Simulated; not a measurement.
# Sharvin conductance of Ni (Fm-3m), part 2 of 2

Wanted: the ballistic conductance of Ni (Fm-3m) along low-index directions, as a figure of merit for narrow wires.

unnamed code; plane-wave DFT, PBE, PAW files; ballistic transport by layer matching (Landauer), zero bias.

So far, lead conductance per cell (G₀): step 3 (current along the normal of (100)) 1.86.

## Step 6: Figures of merit

This step: plane-wave DFT, PBE, PAW files; ballistic transport by layer matching (Landauer), zero bias; Drude sums at 300 K from the states by energy.

This step gave:

```
neutral level                                   : 0.006002 eV from the run's Fermi level
DOS at the Fermi level                          : 4.304 states/eV a cell
DOS at the Fermi level per atom                 : 4.304 states/eV an atom
plasma energies                                 : 6.210, 6.210, 6.210 eV
r.m.s. Fermi speed                              : 193659 m/s
resistivity × relaxation time, principal values : 1.27e-21, 1.27e-21, 1.27e-21 Ω m s
resistivity × relaxation time                   : 1.27e-21 Ω m s
```

Conductivity over relaxation time, 300 K, Cartesian axes of the cell (S/(m s)):

```
788094000000000065536                     0                     0
                    0 788094000000000065536                     0
                    0                     0 788094000000000065536
```

Density of states, thermal kernel of 300 K against energy, zero at the neutral level; read off at these points:

energy (eV), density of states, thermal kernel of 300 K (states/eV a cell) and a bar:
```
    -1.50       2.46 ###############
    -1.35       1.97 ###########
    -1.20       1.92 ###########
    -1.05       2.40 ##############
    -0.95       2.68 ################
    -0.85       2.89 ##################
    -0.80       2.80 #################
    -0.65       2.46 ###############
    -0.50       2.34 ##############
    -0.35       2.47 ###############
    -0.20       3.03 ###################
    -0.05       4.69 ##############################
     0.00       4.30 ###########################
     0.05       3.30 #####################
     0.20       0.89 ####
     0.35       0.40 #
     0.50       0.38 #
     0.65       0.37 
     0.80       0.35 
     0.95       0.34 
     1.05       0.33 
     1.20       0.32 
     1.35       0.31 
     1.50       0.31
```

The squared plasma energy, xx = yy = zz by chemical potential, zero at the neutral level:

| chemical potential (eV) | squared plasma energy, xx = yy = zz (eV²) |
| --- | --- |
| -1.50 | 47.2 |
| -1.40 | 48.2 |
| -1.30 | 48.6 |
| -1.20 | 48.4 |
| -1.10 | 48.6 |
| -1.00 | 50.3 |
| -0.90 | 50.6 |
| -0.80 | 49.8 |
| -0.65 | 49.0 |
| -0.55 | 48.8 |
| -0.45 | 48.8 |
| -0.35 | 49.0 |
| -0.25 | 49.1 |
| -0.15 | 47.8 |
| -0.05 | 42.2 |
| 0.00 | 38.6 |
| 0.05 | 35.9 |
| 0.15 | 34.7 |
| 0.25 | 37.1 |
| 0.35 | 41.1 |
| 0.45 | 45.2 |
| 0.55 | 49.0 |
| 0.65 | 52.8 |
| 0.80 | 58.2 |
| 0.90 | 61.7 |
| 1.00 | 65.0 |
| 1.10 | 68.2 |
| 1.20 | 71.3 |
| 1.30 | 74.3 |
| 1.40 | 77.2 |
| 1.50 | 79.9 |

The last column is rho x lambda for a spherical Fermi surface alone. Sharvin, by row:

| run | G per area (S/m²) | 0.75 / (G per area) (Ω m²) |
| --- | --- | --- |
| hkl100 | 2.32e15 | 3.24e-16 |
| hkl110 | 2.30e15 | 3.26e-16 |
| hkl111 | 2.30e15 | 3.26e-16 |

## Step 7: Current along the normal of (110), with changed settings: output.transmission.temperature = 400.0

A repeat with a changed input, to see how far the result depends on it.

This step: plane-wave DFT, PBE, PAW files; ballistic transport by layer matching (Landauer), zero bias; changed: output.transmission.temperature = 400.0.

System of this step: Ni. It takes space group Fm-3m (No. 225, cubic). The conventional cell has a = 3.524 Å, b = 3.524 Å, c = 3.524 Å, α = 90.00°, β = 90.00°, γ = 90.00°. Nearest to Ni lie 12 Ni at 2.49 Å. built on the (1 1 0) plane.

input.yaml

```yaml
crystal:
  lattice:
    - [2.491752373, 0.0, 0.0]
    - [0.0, 3.52387, 0.0]
    - [0.0, 0.0, 4.983504746]
  atoms:
    - { symbol: Ni, position: [0.0, 0.0, 0.0] }
    - { symbol: Ni, position: [0.5, 0.5, 0.25] }
    - { symbol: Ni, position: [0.0, 0.0, 0.5] }
    - { symbol: Ni, position: [0.5, 0.5, 0.75] }
hamiltonian:
  xc: pbe
scf:
  occupations: { method: methfessel_paxton, width: 0.1 }
kpoints:
  mp_grid: { grid: [16, 11, 8] }
output:
  transmission:
    leads: [[0, 0]]
    kmesh: [34, 24]
    e_range: [-0.27, 0.27]
    de: 0.036
    temperature: 400.0
```

On the command line:

```bash
$ dft run input.yaml --threads 2 --pin off --max-ram 4096MiB --backend cpu --events-out ev --progress --plain --runs-dir out
```

It took 4.3 min on 2 threads of Intel Xeon 6975P-C (Granite Rapids), shared host; peak memory 0.63 GiB.

Numbers from this step:

- free energy: -23358.6333 eV
- energy at zero smearing: -23358.6306 eV
- cell area: 8.781 Å²
- ballistic conductance of the lead: 2.28e15 S/m²
- estimated errors of the lead's conductance: 0, 1.4, 1.1 % (band edges, k-mesh, distance from neutral)
- lead conductance per cell: 2.583 G₀

Per spin. The open channels, zone mean, lead by energy, zero at the Fermi level:

| energy (eV) | open channels, zone mean, lead |
| --- | --- |
| -0.270 | 2.91 |
| -0.234 | 2.98 |
| -0.198 | 3.10 |
| -0.162 | 3.20 |
| -0.126 | 3.25 |
| -0.090 | 3.33 |
| -0.054 | 3.20 |
| -0.018 | 2.89 |
| 0.018 | 2.41 |
| 0.054 | 1.96 |
| 0.090 | 1.69 |
| 0.126 | 1.61 |
| 0.162 | 1.40 |
| 0.198 | 1.02 |
| 0.234 | 1.03 |
| 0.270 | 1.05 |

Open channels over k1 and k2. At -0.0180 eV from the Fermi level (the log's summary may quote the solved energy on the other side of it).

Values, 12 rows by 16 columns, each cell a mean:
```
4.94 3.71 2.44 1.38 1.00 1.94 3.88 4.00 4.47 4.00 3.09 1.15 1.15 1.68 3.32 4.44
4.88 3.12 3.82 3.00 3.29 3.41 2.79 2.97 3.88 2.35 3.09 3.62 3.00 3.35 3.59 4.41
2.06 2.53 3.41 4.00 4.00 3.65 1.91 3.15 3.71 2.18 2.82 4.00 4.00 3.82 2.65 2.47
2.00 2.94 2.65 3.47 3.71 2.18 2.41 2.76 2.76 2.88 2.00 2.94 3.85 3.09 2.94 2.12
2.00 2.94 2.65 3.00 2.47 2.00 2.00 2.47 2.94 2.00 2.00 2.12 2.88 3.00 2.94 2.12
4.47 3.29 2.65 3.00 2.71 2.00 2.00 2.47 3.18 2.00 2.00 2.24 3.00 3.00 2.53 3.94
3.00 2.88 2.65 3.00 2.71 2.00 2.00 2.47 2.94 2.00 2.00 2.24 3.00 3.00 2.53 3.00
2.00 2.94 2.65 3.12 2.82 2.00 2.00 2.24 2.71 2.00 2.00 2.24 3.24 3.00 2.94 2.12
2.00 2.53 2.91 3.85 4.00 2.82 2.41 3.24 3.26 3.09 2.18 3.71 4.00 3.41 2.76 2.06
3.06 3.00 3.82 4.00 4.00 3.82 2.00 3.12 3.91 1.79 3.24 4.00 4.00 4.00 2.94 3.88
5.59 3.59 3.18 1.88 1.79 2.62 3.71 3.53 3.94 3.53 3.24 2.12 1.65 2.35 3.88 4.24
4.24 3.12 1.44 0.50 1.26 1.91 3.29 4.00 4.47 3.88 2.35 1.65 0.74 0.68 2.32 4.15
```
Columns: k1 (b1) from -0.5 to 0.471; rows upwards: k2 (b2) from -0.5 to 0.458.

K parallel (0, 0); listed up to 1.5 Å⁻¹. Im kz of the slowest decaying states against energy, zero at the Fermi level:

| energy (eV) | decay 1 (Å⁻¹) | decay 2 (Å⁻¹) | decay 3 (Å⁻¹) | decay 4 (Å⁻¹) |
| --- | --- | --- | --- | --- |
| -0.270 | 0.626 | 0.672 | 0.878 | 1.27 |
| -0.234 | 0.644 | 0.676 | 0.885 | 1.28 |
| -0.198 | 0.661 | 0.680 | 0.891 | 1.29 |
| -0.162 | 0.678 | 0.683 | 0.898 | 1.29 |
| -0.126 | 0.687 | 0.694 | 0.904 | 1.30 |
| -0.090 | 0.691 | 0.709 | 0.910 | 1.31 |
| -0.054 | 0.695 | 0.723 | 0.916 | 1.32 |
| -0.018 | 0.698 | 0.736 | 0.922 | 1.33 |
| 0.018 | 0.137 | 0.702 | 0.750 | 0.927 |
| 0.054 | 0.193 | 0.706 | 0.762 | 0.933 |
| 0.090 | 0.235 | 0.709 | 0.774 | 0.938 |
| 0.126 | 0.270 | 0.713 | 0.786 | 0.944 |
| 0.162 | 0.301 | 0.717 | 0.797 | 0.949 |
| 0.198 | 0.0369 | 0.156 | 0.327 | 0.721 |
| 0.234 | 0.0652 | 0.278 | 0.351 | 0.724 |
| 0.270 | 0.0837 | 0.361 | 0.374 | 0.728 |

With the changed settings the ballistic conductance of the lead moves by -1.0 % from the earlier run's 2.3e15 S/m².

## Step 8: Outcome

```yaml
sharvin_conductance_along_the_normal_of_100: 2.3e15 S/m²
sharvin_conductance_along_the_normal_of_110: 2.3e15 S/m²
sharvin_conductance_along_the_normal_of_111: 2.3e15 S/m²
dos_at_the_fermi_level_per_atom: 4.30 states/eV an atom
r_m_s_fermi_speed: 1.9e5 m/s
resistivity_x_relaxation_time: 1.3e-21 Ω m s
```

In words: Ni (Fm-3m) conducts ballistically at 2.3 to 2.3×10¹⁵ S/m², above copper's free-electron value, G0 k_F²/4π = 1.14×10¹⁵ S/m² for k_F = 1.36 Å⁻¹. The mean over these directions is 2.3×10¹⁵ S/m²; for a spherical Fermi surface 3/(4 G/A) would give ρλ = 3.3×10⁻¹⁶ Ω m², and narrow wires want a small ρλ. The best direction conducts 0.55 % more than the worst; with an error estimate of up to 2.3 % on each value, that isn't resolved. This Fermi surface has several sheets, so the spherical formula is a guide alone. With the measured resistivity, 7.2 µΩ cm at 300 K (CRC Handbook of Chemistry and Physics, 84th ed., 2003, Electrical Resistivity of Pure Metals), ρτ gives a relaxation time of 18 fs and a mean free path near 3.4 nm. A ballistic conductance counts channels; it says nothing of how often electrons scatter. The runs have no spin polarisation, although Ni can order magnetically, which would change the channels.

[Logs are printed without paths, hosts, clocks, repeated set-up lines and the standing remarks that a program may print on its own settings, such as how far it seeks lower states.]

[Hosts, paths, dates, database ids (printed as entryN), source tags and the programs' standing remarks are cut or masked in the printed files.]
